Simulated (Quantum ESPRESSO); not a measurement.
## SiC (Moissanite 3C): pressure against volume, fitted and tested on a withheld row

System: SiC (Moissanite 3C), 1 Si and 1 C in the cell, space group F-43m. From the study “SiC (Moissanite 3C): a worked LO-TO splitting”.

Method: DFT LDA, scalar-relativistic, plane waves, PseudoDojo norm-conserving pseudopotentials (Quantum ESPRESSO 7.5). Settings shared by all rows: cutoff 90 Ry, 12×12×12 k-mesh, fixed occupations, SCF threshold 1.00e-12 Ry.

Each row is one run; the cell is scaled evenly and the fractional positions agree within 0.0002.

The table, with one value held back (times on 4 MPI ranks of Intel Xeon at 2.80GHz (Skylake/Cascade Lake), shared host):

```
volume (Å³/atom)  pressure (GPa)   time
          9.5095           15.90  6.4 s
           9.813            7.38  5.5 s
          10.116            0.01  7.4 s
           10.42               ?  7.1 s
          10.723          -11.88  7.9 s
```

What pressure should the row at volume = 10.42 Å³/atom hold? Fit a suitable law to the other rows.

**Law.** The bulk modulus is B = −dP/d ln V, and it changes with volume, so the pressure is fitted as a parabola in u = ln(V/10.116). In symbols, P = c0 + c1 u + c2 u², with pressure in GPa.

**Fit.** Least squares on 4 rows gives c0 = -7.5573e-4, c1 = -229.673 and c2 = 443.597.

```
volume (Å³/atom)          u  computed      fit  computed − fit
          9.5095  -0.061827     15.90   15.895           0.005
           9.813   -0.03041      7.38    7.394          -0.014
          10.116          0      0.01   -0.001           0.011
          10.723   0.058273    -11.88  -11.878          -0.002
```

At V = 10.116, where u = 0, the slope gives B = −dP/d ln V = 230 GPa. The fit crosses zero pressure at u = -3.3e-6, V = 10.12 Å³/atom.

**Prediction.** At volume = 10.42 Å³/atom, u = 0.029609, so the law predicts -6.412 GPa. The computed value is -6.37 GPa, 0.042 above the prediction (0.7 % of it). The row lies between fitted rows, so this is an interpolation.

[Host names and launcher messages were left out of these logs when they were recorded.]

[Logs are printed without paths, hosts, clocks, repeated set-up lines and the standing remarks that a program may print on its own settings, such as how far it seeks lower states.]

[Hosts, paths, dates, database ids (printed as entryN), source tags and the programs' standing remarks are cut or masked in the printed files.]
